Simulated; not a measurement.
## Effective band structure of WB2 with random displacements of 0.04 Å

Aim: the bands of WB2 with random displacements of 0.04 Å unfolded onto the small cell's zone, to see what atomic motion does to them. Spin–orbit coupling is left out of the bands unless a step names it.

Calculated with an electronic-structure code; DFT, r2SCAN, plane-wave PAW, default files, scalar-relativistic.

## (1) Set-up

The cell holds 24 atoms: 8 W and 16 B. Its edges and angles: a = 6.055 Å, b = 6.055 Å, c = 6.766 Å, α = 103.1°, β = 76.9°, γ = 60.5°. It derives from B2W. How the cell was made: thermal; rms displacement (Å): 0.04.

## (2) Effective bands

The supercell folds the bands of 8 small cells together. Projecting each state on the small cell's wave vectors undoes that and gives the initial-state part of what angle-resolved photoemission maps, without matrix elements.

Input file input.yaml:

```yaml
crystal:
  lattice:
    - [0.0, -5.2307934388, -3.05]
    - [0.0, -5.2307934388, 3.05]
    - [-6.04, 0.0, -3.05]
  atoms:
    - { symbol: W, position: [0.8797805239, 0.6261207688, 0.7566462819] }
    - { symbol: W, position: [0.630147977, 0.8800620962, 0.2513444122] }
    - { symbol: W, position: [0.7425748529, 0.2534798925, 0.5036599772] }
    - { symbol: W, position: [0.2511682289, 0.745443382, 0.4946766843] }
    - { symbol: W, position: [0.375794804, 0.1175584801, 0.7467125676] }
    - { symbol: W, position: [0.4958092809, 0.5043791246, 0.9976663152] }
    - { symbol: W, position: [0.1226939479, 0.3786373837, 0.2531998779] }
    - { symbol: W, position: [0.0027490213, 0.0044891595, 0.9990131124] }
    - { symbol: B, position: [0.6675573298, 0.666834493, 0.5004530773] }
    - { symbol: B, position: [0.4152175021, 0.9261352382, 0.9991627591] }
    - { symbol: B, position: [0.54527798, 0.2979510173, 0.2532937323] }
    - { symbol: B, position: [0.0397248483, 0.7958981141, 0.2444273065] }
    - { symbol: B, position: [0.1808803544, 0.1562619499, 0.494047014] }
    - { symbol: B, position: [0.2897762562, 0.5383145508, 0.7547227357] }
    - { symbol: B, position: [0.9167309065, 0.4225083636, 0.0057760931] }
    - { symbol: B, position: [0.785947262, 0.0435359834, 0.7500998261] }
    - { symbol: B, position: [0.4611901135, 0.7061686445, 0.7535644651] }
    - { symbol: B, position: [0.2155547803, 0.9561918326, 0.2497251252] }
    - { symbol: B, position: [0.3348862869, 0.3316373824, 0.4918810714] }
    - { symbol: B, position: [0.8368829471, 0.8263142325, 0.4902955511] }
    - { symbol: B, position: [0.9559381065, 0.2140155004, 0.7497912747] }
    - { symbol: B, position: [0.0801158731, 0.5787682525, 0.0012628244] }
    - { symbol: B, position: [0.7062142539, 0.4623039685, 0.2513520814] }
    - { symbol: B, position: [0.582758193, 0.0778535843, 0.9992852477] }
kpoints:
  mp_grid: { grid: [6, 6, 6] }
scf:
  occupations: { method: fermi_dirac, width: 0.05 }
  n_extra_bands: 25
hamiltonian:
  xc: r2scan
  pseudopotentials: { kind: paw }
output:
  forces: true
  stress: true
  dos:
    projected:
      site_lists:
        W: [0, 1, 2, 3, 4, 5, 6, 7]
        B: [8, 9, 10, 11, 12, 13, 14, 15, 16, 17, 18, 19, 20, 21, 22, 23]
    de: 0.05
    e_range: [-30, 12]
    method: { smearing: { sigma: 0.1, scheme: gaussian } }
  eigenstates:
    kpoints:
      - [0.0, 0.0, 0.0]
      - [-0.0625, -0.0625, -0.125]
      - [-0.125, -0.125, -0.25]
      - [-0.1875, -0.1875, -0.375]
      - [-0.25, -0.25, -0.5]
      - [-0.3125, -0.3125, 0.375]
      # [... 34 more points ...]
      - [-0.37499925, -0.37499925, -0.2499995]
      - [-0.499999, -0.499999, -0.166666]
    e_range: [-9.0, 4.0]
    unfold: { supercell_matrix: [[-1, -2, -1], [-1, -2, 1], [-2, 0, -1]] }
  write_density: true
  write_potential: true
  elf: true
  volumetric_format: npy
```

The run is started by

```console
$ dft run input.yaml --threads 2 --pin off --max-ram 6144MiB --backend cpu --events-out ev --progress --plain --runs-dir out
```

Numbers of over 12 decimals in the logs are rounded to 6 here.

The log of the run:

```text
scf.n_extra_bands = 25 over 80 filled bands (N_el = 160.0): the run solves 105 bands
Engine: dft, aarch64-unknown-linux-gnu
Pseudopotentials: kind: paw
Pseudopotential: W, paw, valence charge 14, recommended cutoff 500 eV (meta_gga), W.paw
Pseudopotential: B, paw, valence charge 3, recommended cutoff 500 eV (meta_gga), B.paw
Functional definition: r2SCAN
  parameter k0 = 0.174
  parameter k1 = 0.065
  parameter a1 = 4.9479
  exchange = r2scan_x(k0 = k0, k1 = k1, a1 = a1)
  correlation = r2scan_c
Crystal: 24 atoms, lattice volume = 192.723 Å³
Basis set: ecut = 500 eV, 4899 PW (Γ), exchange–correlation on 180×180×200 points (64 copies of the dense FFT grid, shifted against one another)
Bands: 105, of which v1, the nominal top of the filled ones, is band 80 counted from 1 (79 counted from 0)
Symmetry: 1 space group operations
Space group: P1 (ITA 1), of the structure as read, at distance tolerance 5.8e-5 Å
k-points: 112 of 216 (time reversal used)
Non-local potential: W, projectors of the file, l = 0: 3, l = 1: 2, l = 2: 2, l = 3: 1
Non-local potential: B, projectors of the file, l = 0: 2, l = 1: 2, l = 2: 1
PAW form: soft (Blöchl's): semilocal exchange-correlation on the pseudo side does not see the compensation charge
PAW frozen core: W, regenerated for the run's functional (the file was generated under x = pbe(κ = 0.804, μ = 0.219515), c = pbe(β = 0.066725))
PAW frozen core: B, regenerated for the run's functional (the file was generated under x = pbe(κ = 0.804, μ = 0.219515), c = pbe(β = 0.066725))
PAW one-centre angular grid: W, 590 points (default); XC on 160 Gauss nodes
PAW one-centre angular grid: B, 302 points (default); XC on 160 Gauss nodes
Initial density: superposition of atomic densities (neutral atoms: chi_scale 0, normalization atom), corrected by the library's trained network
Initial wavefunctions: pseudopotential atomic-orbital guess
Functional: x = r2scan, c = r2scan; τ floored in thin density (d = 2e-4 eV/Å³)
SCF iter   1: F=—  HF=-85681.354479 eV  |F-HF|=—  |Δ(HF+E_count)|=         —  Δρ=8.84e-3  dr2=1.59e-1  dr2_τ=3.22e0  ethr=1.77e-3  ⟨swp⟩=6.2  Hψ=47587  notcnv=0  defer=503
preconditioner: auto → Kerker (q_TF=auto, 2.645 Å⁻¹)  [metal: Δε(μ)=0.003 eV  Ē_g=10.113 eV  σ=0.050 eV  W_gap=0.02  n_scr=70 (ndim 8)  ℏωp=26.2 eV  f_vac=0.000  D(μ)=8.65/eV (n_scr^D=70)]
SCF iter   2: F=—  HF=-85681.990186 eV  |F-HF|=—  |Δ(HF+E_count)|=   6.36e-1  Δρ=5.14e-3  dr2=2.96e-2  dr2_τ=2.23e-3  ethr=9.91e-5  ⟨swp⟩=2.0  Hψ=20417  notcnv=0  defer=1312
SCF iter   3: F=—  HF=-85681.994632 eV  |F-HF|=—  |Δ(HF+E_count)|=   4.45e-3  Δρ=1.30e-3  dr2=1.57e-3  dr2_τ=4.14e-4  ethr=1.85e-5  ⟨swp⟩=2.0  Hψ=15833  notcnv=0  defer=1312
SCF iter   4: F=—  HF=-85681.995071 eV  |F-HF|=—  |Δ(HF+E_count)|=   4.39e-4  Δρ=3.64e-4  dr2=2.33e-4  dr2_τ=4.90e-5  ethr=9.79e-7  ⟨swp⟩=2.9  Hψ=19114  notcnv=0  defer=1312
SCF iter   5: F=—  HF=-85681.995091 eV  |F-HF|=—  |Δ(HF+E_count)|=   2.09e-5  Δρ=1.28e-4  dr2=2.37e-5  dr2_τ=2.54e-6  ethr=1.46e-7  ⟨swp⟩=2.4  Hψ=14765  notcnv=0  defer=1312
SCF iter   6: F=—  HF=-85681.995044 eV  |F-HF|=—  |Δ(HF+E_count)|=   4.71e-5  Δρ=2.12e-5  dr2=6.11e-7  dr2_τ=7.85e-8  ethr=1.48e-8  ⟨swp⟩=2.7  Hψ=19079  notcnv=0  defer=1312
SCF iter   7: F=-85681.995044 eV  HF=-85681.995045 eV  |F-HF|=1.91e-8  |Δ(HF+E_count)|=   1.74e-7  Δρ=4.93e-6  dr2=5.19e-8  dr2_τ=1.51e-8  ethr=6.25e-11  ⟨swp⟩=17.4  Hψ=87919  notcnv=0
SCF 1 converged in 7 iterations: F = -85681.995044 eV  dr2 = 5.19e-8
  greatest PAW one-centre occupation: 0.999 electrons in one spin orbital (limit 2), on the W atom at site 3 (counted from 0), in its partial waves of l = 0
NSCF: frozen V_eff on 42 k-points
SCF converged after 7 iterations
Free energy (F): -85681.995044 eV
Harris-Foulkes:  -85681.995045 eV  (|F-HF|=1.91e-8)
Internal energy: -85681.924556 eV  (E = F + TS)
E sigma→0 (E₀):  -85681.959800 eV
Entropy (-TS):   -0.070488 eV (-2.937 meV/atom)
Fermi energy:    22.929028 eV
--- Per-component energies (eV) ---
  E_band       = -260.420740
  E_kinetic    = 4531.673972
  E_local      = -5039.104989  (includes V_loc(G=0)·N_el)
  E_nonlocal   = 187.240265
  E_hartree    = 1924.243995
  E_xc         = -2540.242142
  E_vxc        = -2808.264759  (∫ρ·V_xc dr)
  E_paw        = -70036.347055  (= ΣΔE_a)
  E_vpaw       = -1123.335729  (= ΣTr[D̂ρ^β])
  E_aug_tail   = -0.000439  (compensation charges beyond the density's cutoff)
  E_vtau       = 142.884887  (kinetic-family band-sum trace: ∫τ·v_τ [+ j·A + Jᵃ·Aᵃ] dr)
  E_ewald      = -14704.389500
  E_core_change = -4.998663  (= ΣΔE_core)
  E_smearing   = -0.070488  (= −TS)
  E_closure    = 0.000000  (closes the sum)
  Σ components = -85681.995044   (vs F -85681.995044, Δ=0.00e0)
--- Forces (eV/Å), atoms counted from 1 ---
  atom   1  W      0.86494801     0.11350393    -0.05850473
  atom   2  W      0.25748101     0.32147254     0.08374967
  atom   3  W      0.00927599    -0.46368411    -0.28738990
  atom   4  W     -0.81591898    -0.12395788     0.11288631
  atom   5  W      0.06259966    -0.22828413     0.21603741
  atom   6  W     -0.26382546     0.13489296    -0.22633272
  atom   7  W      0.14876927     0.13143748    -0.15442060
  atom   8  W      0.07764185     0.33473510     0.02078354
  atom   9  B     -0.23524274     0.28774585    -0.19890738
  atom  10  B     -0.14726217     0.89180754    -0.51683393
  atom  11  B      0.91418512     0.75594479     0.14208073
  atom  12  B     -0.34127824    -0.27256535    -0.44388285
  atom  13  B     -0.65417330     0.43497918     0.78176982
  atom  14  B      0.62835663    -0.31851414     0.25333063
  atom  15  B      0.57629213     1.04986807     0.10293605
  atom  16  B      0.27519366    -0.41271191    -0.26215488
  atom  17  B      0.52078628     0.12727617     0.35263213
  atom  18  B      0.13559748     0.29493129     0.43654395
  atom  19  B     -1.07329687    -0.17409164    -0.15778428
  atom  20  B     -1.14829054    -0.47922097     0.01117092
  atom  21  B      0.09285356     0.32323134    -0.21450907
  atom  22  B      0.13205783    -1.13724047    -0.15254855
  atom  23  B      0.13606074    -0.26711276    -0.09478874
  atom  24  B     -0.15283088    -1.32445032     0.25413595
  max |Σ_I F_I| component: 2.00e-5 eV/Å
--- Stress (GPa, compression-positive) ---
       27.626915       0.348651       0.121222
        0.348651      28.488669       0.123938
        0.121222       0.123938      44.689234
  P = ⅓ Tr σ = 33.6016 GPa (336.016 kbar)
--- Band table (eV; the first three rows and the last of 112) ---
  k-point 0: bands = [... 76 lower, 22.1989, 23.1960, 23.2507, 23.2925, 23.3134, 23.3302, 23.4055, 24.3021, ... 21 higher]
  k-point 1: bands = [... 76 lower, 21.9430, 22.5884, 22.6942, 23.2168, 23.6455, 23.7137, 23.9770, 24.0820, ... 21 higher]
  k-point 2: bands = [... 76 lower, 22.1039, 22.2062, 22.3592, 22.5307, 22.9648, 23.2631, 23.6748, 23.8340, ... 21 higher]
  k-point 111: bands = [... 76 lower, 21.3749, 21.4179, 21.5321, 22.1704, 22.3285, 22.3812, 22.4891, 23.8150, ... 21 higher]
```

Elapsed: 9.1 min, on 2 threads of Arm Neoverse V1, shared host; peak memory 2.3 GiB.

In the SCF lines HF is the Harris–Foulkes energy and dr2 the Hartree energy of the density residual, in eV; the loop may stop once dr2 is under the threshold and the program's other checks hold. Hψ counts applications of the Hamiltonian.

Numbers from this step:

| Item | Value |
| --- | --- |
| free energy | -85681.9950 eV |
| energy at zero smearing | -85681.9598 eV |
| smearing term TS | 0.07049 eV |
| Fermi energy | 22.93 eV |
| symmetry operations | 1 |
| pressure | 33.60 GPa |
| zero of energy | Fermi level |
| share of occupied states in no projected shell | 0.0054 of the occupied states in the window |
| DOS at the Fermi level | 8.668 states/eV/cell |

A(k,E), total over k along the path and E. Zero: Fermi level.

Ten even steps from '_' (0.02 eV⁻¹) to '@' (3.15 eV⁻¹), each cell a mean:
```
..----::--==--______::::__::::..__--..________..--++**++--::
__==::..--**::::____......::++____::..________::++--::....::
..==----++::--..________::==--..____==____::----::::________
==----::::__..::..::____..----==..__::__::::..==::..________
==--++==..____::....____::----====__..==..____::::__________
____::----::__..--____..--::____--....--..__..::..__________
________..::..__++::..--::______::--..==..__--....__________
____________..__::==--::..________::..::..__::..____________
____________..____::__::__________--==__==::::::____________
______________......::..__________::++..::++++______________
______________::____--..__________::----::@@::______________
______________::____--..________::....++**++..______________
--..__________::........____..--::____::@@++::______________
..::__________....::__::____::..______----::..::____________
__....______::__--..____::::..______..==..::::..____________
____--::......__::::____==--______..==::____::..::..--::____
::::++%%++--......::::------::::::++--______--__..::....::..
@@##====**==--::____......--##@@%%==__________--________::++
==--..__::++--__________::::--====..__________--..______::--
__::________::________......::__....__________..::______::..
____::______..________::__::______::__________..--::..--==--
____..________..________....____________________::++**++..__
```
Columns: k along the path (Å⁻¹) from 0 to 6.21 (not evenly spaced); rows upwards: E (eV) from -8.7 to 2.33.

Peaks of A(k,E) at the labelled points: for each region the eleven nearest the zero at most, each over 6 % of that point's highest, and the highest may be left out; weight and spread sum the levels within three half widths or 0.3 eV, so near peaks share levels. Peaks of the spectral function:

```tsv
point	weight on	E (eV)	A (1/eV)	weight near the peak	rms spread of levels (eV)
Γ	total	-6.52	3.845	2.939	0.125
Γ	total	-4	1.605	0.987	0.039
Γ	total	0.34	3.052	1.933	0.031
Γ	total	1.84	0.315	0.144	0.194
M	total	-6.82	2.652	1.991	0.128
M	total	-5.86	1.507	1.012	0.116
M	total	-0.72	1.578	0.979	0.046
M	total	1.7	1.977	1.916	0.199
K	total	-5.16	2.678	1.959	0.109
K	total	-1.02	3.009	2.509	0.204
K	total	-0.6	1.773	2.761	0.252
A	total	-3.9	2.944	1.964	0.086
A	total	-2.86	4.55	3.897	0.178
A	total	0.88	1.558	0.955	0
L	total	-8.56	2.259	1.967	0.135
L	total	-8.48	2.261	1.987	0.146
L	total	-5.52	1.42	1.002	0.087
L	total	2.22	2.848	1.95	0.072
H	total	-7.88	1.619	0.987	0.049
H	total	-6.56	2.926	1.987	0.092
H	total	1.88	1.494	0.965	0.067
```

The DOS has structure finer than the step of the table below, so its rows give means over 1 eV, whole bins alone (the curve runs from -19.5 to 3.77 eV). Peaks (eV: height): total -6.4: 22.5, 1.4: 13.6, 2.1: 15.6, 2.7: 11.9; W 5d -6.4: 10.5, 1.4: 9.59, 2.1: 11.8, 2.7: 7.02; B 2p -9.7: 4.39, -8.4: 6.10, -6.4: 11.1, 2.7: 3.63; B 2s -14.5: 2.44, -14.1: 3.67, -11.9: 1.45, 3.5: 1.86; W 6p* -14.1: 0.318, -6.4: 0.474, 2.7: 0.329, 3.5: 0.401.

* holds the states left over by the projection beside any projected weight of its own. DOS against E, zero at the Fermi level; means over each step; values in states/eV/cell:

```tsv
E (eV)	total	W 5d	B 2p	B 2s	W 6p*	W 6s
-19	0	0	0	0	0	0
-18	0.131	0.00131	0.00506	0.0633	5.2e-4	0.0609
-17	1.00	0.0174	0.145	0.462	0.0154	0.363
-16	1.73	0.0668	0.412	0.770	0.0497	0.430
-15	3.04	0.272	0.874	1.34	0.118	0.435
-14	6.63	1.65	1.85	2.62	0.203	0.296
-13	3.18	0.849	1.16	0.984	0.0708	0.118
-12	3.28	0.712	1.42	0.953	0.0995	0.0880
-11	4.93	1.22	2.40	1.03	0.120	0.163
-10	5.60	1.46	3.00	0.753	0.115	0.267
-9	5.94	1.71	3.45	0.426	0.112	0.239
-8	8.76	2.72	5.32	0.359	0.178	0.180
-7	11.9	4.79	6.47	0.229	0.285	0.143
-6	15.0	7.02	7.48	0.138	0.341	0.0730
-5	5.43	3.46	1.87	0.0258	0.0596	0.0120
-4	3.02	2.12	0.837	0.0203	0.0354	0.00868
-3	2.16	1.67	0.452	0.00644	0.0271	0.00353
-2	4.01	3.04	0.888	0.0110	0.0669	0.00501
-1	5.80	4.19	1.39	0.0793	0.129	0.0123
0	8.48	5.55	2.22	0.392	0.242	0.0784
1	10.4	7.21	2.32	0.457	0.282	0.0926
2	12.4	8.98	2.57	0.465	0.248	0.105
3	9.52	5.15	2.76	1.05	0.309	0.259
```

Sums over each group's atoms; a table of it gives point samples, which can step over narrow peaks. Table of DOS of the group by E, zero at the Fermi level; values in states/eV:

```tsv
E (eV)	W: W 5d	B: B 2p	B: B 2s	W: W 6s
-19	0	0	0	0
-18	1.8e-4	1.9e-4	0.00901	0.00907
-17	0.0146	0.129	0.466	0.376
-16	0.0675	0.433	0.757	0.440
-15	0.231	0.791	1.12	0.395
-14	2.09	2.13	3.27	0.299
-13	0.874	1.20	0.977	0.119
-12	0.783	1.63	1.12	0.108
-11	1.21	2.40	1.03	0.181
-10	1.18	2.51	0.644	0.225
-9	1.59	3.43	0.429	0.256
-8	2.58	5.07	0.394	0.142
-7	4.06	5.96	0.209	0.126
-6	6.82	7.58	0.148	0.0528
-5	3.43	1.87	0.0221	0.0110
-4	1.94	0.738	0.0182	0.00872
-3	1.56	0.474	0.00662	0.00368
-2	2.79	0.880	0.0106	0.00439
-1	3.76	1.25	0.0608	0.00924
0	5.34	2.33	0.460	0.0887
1	6.81	2.00	0.449	0.0899
2	10.6	2.75	0.466	0.117
3	4.69	2.61	0.936	0.202
```

This run's widths, added to any smearing of the DOS itself: Gaussian 0.15 eV, Lorentzian 0.1 eV plus 0.03 an eV of depth. Intensity against binding energy, zero at the Fermi level; values in % of the maximum within 13 eV:

```tsv
binding energy (eV)	21.2 eV	150 eV	1253.6 eV	1486.7 eV	5414.7 eV
-1	0.934	1.15	1.17	1.17	1.16
0	28.4	34.3	36.2	36.2	36.0
1	35.9	35.3	47.7	47.7	47.5
2	27.1	25.6	36.6	36.6	36.4
3	16.3	15.6	21.8	21.8	21.7
4	20.8	20.2	26.5	26.5	26.4
5	37.4	36.0	44.6	44.6	44.4
6	81.5	80.8	81.4	81.4	81.3
7	60.5	64.7	55.1	55.0	55.2
8	43.5	54.5	34.8	34.7	34.9
9	29.7	44.9	23.5	23.4	23.9
10	23.7	48.3	19.3	19.0	19.3
11	15.9	55.6	17.5	17.2	17.0
12	-	50.3	12.5	12.2	11.8
13	-	52.3	13.8	13.5	13.1
14	-	104	23.5	22.7	22.0
15	-	54.5	8.08	7.67	8.22
16	-	33.3	4.20	3.96	4.91
17	-	19.5	2.42	2.29	3.16
18	-	5.56	0.847	0.809	1.04
19	-	2.03	0.404	0.391	0.439
```

Maxima picked by a test of local sharpness, so broad peaks and shoulders can be missing; peaks within 0.45 eV of a curve's cut are left out. Valence peaks, by row:

```tsv
photon energy (eV)	binding energy (eV)	height (% of the maximum within 13 eV)	main shell	its share (%)
21.2	9.7	26.97	B 2p	48.64
21.2	6.4	100	W 5d	62.52
21.2	2.3	27.09	W 5d	85.89
21.2	1.3	34.92	W 5d	85.41
21.2	0.45	55.41	W 5d	81.01
150	14	104.8	B 2s	82.35
150	11.25	59.27	B 2s	68.49
150	10.45	53.98	B 2s	60.61
150	9.75	50.14	B 2s	50.26
150	8.45	55.44	B 2p	36.6
150	6.4	100	W 5d	56.89
150	2.3	25.4	W 5d	83.34
150	0.35	60.96	W 5d	65.14
1254	13.85	24.53	W 5d	79.41
1254	11.15	17.9	W 5d	85.44
1254	10.35	19.31	W 5d	88.11
1254	9.7	21.82	W 5d	90.29
1254	6.4	100	W 5d	98.77
1254	2.35	36.95	W 5d	99.67
1254	1.3	47.32	W 5d	99.53
1254	0.45	71.7	W 5d	98.85
1487	13.85	23.81	W 5d	81.91
1487	11.15	17.55	W 5d	87.21
1487	10.35	19.03	W 5d	89.46
1487	9.7	21.62	W 5d	91.23
1487	6.4	100	W 5d	98.87
1487	2.35	36.98	W 5d	99.69
1487	1.3	47.35	W 5d	99.56
1487	0.45	71.68	W 5d	98.98
5415	13.85	23.03	W 5d	84.07
5415	11.15	17.34	W 5d	87.65
5415	9.7	22.12	W 5d	88.51
5415	8.4	34.79	W 5d	93.45
5415	6.4	100	W 5d	98.15
5415	2.35	36.79	W 5d	99.45
5415	1.3	47.13	W 5d	99.31
5415	0.45	71.33	W 5d	98.74
```

The intensity has structure finer than the step of the table below, so its rows give means over 1 eV, whole bins alone (the curve runs from -19.5 to 1.38 eV). Peaks (eV: height): W L-beta5 -6.0: 100.0; B K -6.4: 99.8, -0.4: 25.2; B K, E along x -13.7: 29.4, -8.2: 74.5, -0.4: 23.5; B K, E along y -13.7: 31.4, -8.2: 73.6, -0.4: 24.5; B K, E along z -6.2: 184.

Shapes are the site's partial DOS without matrix elements, which overweights lines from ligand s bands. Table of intensity by emission energy less the core level's binding energy, zero at the Fermi level; means over each step; values in % of the unpolarised maximum:

```tsv
emission energy less the core level's binding energy (eV)	W L-beta5	B K	B K, E along x	B K, E along y	B K, E along z
-19	9.44	0.431	0.525	0.541	0.225
-18	11.8	0.829	1.02	1.06	0.407
-17	15.0	2.47	3.07	3.18	1.16
-16	19.4	5.75	7.31	7.54	2.40
-15	25.1	11.0	14.7	15.1	3.26
-14	31.1	19.1	26.9	28.2	2.33
-13	36.8	15.7	22.2	23.4	1.58
-12	42.8	18.8	25.1	26.6	4.69
-11	50.2	28.4	35.1	36.5	13.6
-10	59.6	34.3	37.6	38.4	26.8
-9	71.2	44.7	50.3	50.7	33.1
-8	84.2	61.8	71.6	71.5	42.4
-7	95.3	77.7	66.4	66.9	99.7
-6	99.6	81.0	45.6	43.0	154
-5	95.6	28.5	19.7	18.6	47.2
-4	88.2	12.3	8.68	8.23	19.9
-3	82.2	7.44	6.86	6.78	8.66
-2	77.8	11.3	10.8	11.1	11.9
-1	71.1	17.5	17.3	17.4	17.7
0	59.0	14.1	12.8	12.7	14.6
```

Electrostatic potential energy in the ab plane at fractional z = 0.001, with atoms of W and B within 0.2 Å of it. With pseudopotentials it is smooth inside the atoms' cores, unlike the true potential.

Values in eV, 9 rows by 16 columns, each cell a mean:
```
-37 -36 -15   9  14 -10 -38 -33  -3  12  11  15  19  18   4 -22
  8   3   7  15  19  17   5  -5   3  17  20  20  20  21  20  16
  2   6  16  19  18  12   7   8  14  19  21  21  20  20  19  13
-25 -40 -19  10  14  -3 -27 -35 -26  -4  15  20  19  16  16   8
  3  -8 -11   7  17   9 -18 -41 -46 -36  -8  14  14 -10 -27 -13
 -9  15  19  19  21  20  15   0 -15 -18  -5  12  17   7 -22 -33
 13  18  21  20  20  21  21  18  14  14  16  18  19  18  15  10
 -3  12  20  21  20  20  18   7 -18 -20   1  17  17   5 -10 -14
-43 -27   2  17  14   1  -2   5  -9 -33 -28   3  16   4 -27 -44
```
Columns run along a (6.1 Å; values clipped at the 3rd and 97th percentile), rows up along b (6.1 Å). Atoms in or near the plane, at fractional coordinates: W at (0.50, 0.50), W at (0.00, 0.00), B at (0.42, 0.93), B at (0.92, 0.42), B at (0.08, 0.58), B at (0.58, 0.08).

[end of part 1 of 2]

[Logs are printed without paths, hosts, clocks, repeated set-up lines and the standing remarks that a program may print on its own settings, such as how far it seeks lower states.]

[Hosts, paths, dates, database ids (printed as entryN), source tags and the programs' standing remarks are cut or masked in the printed files.]

[Maps of the electrostatic potential energy from the program leave out the sawtooth potential of an applied field or a dipole correction, so their vacuum need not be flat; work functions include it.]
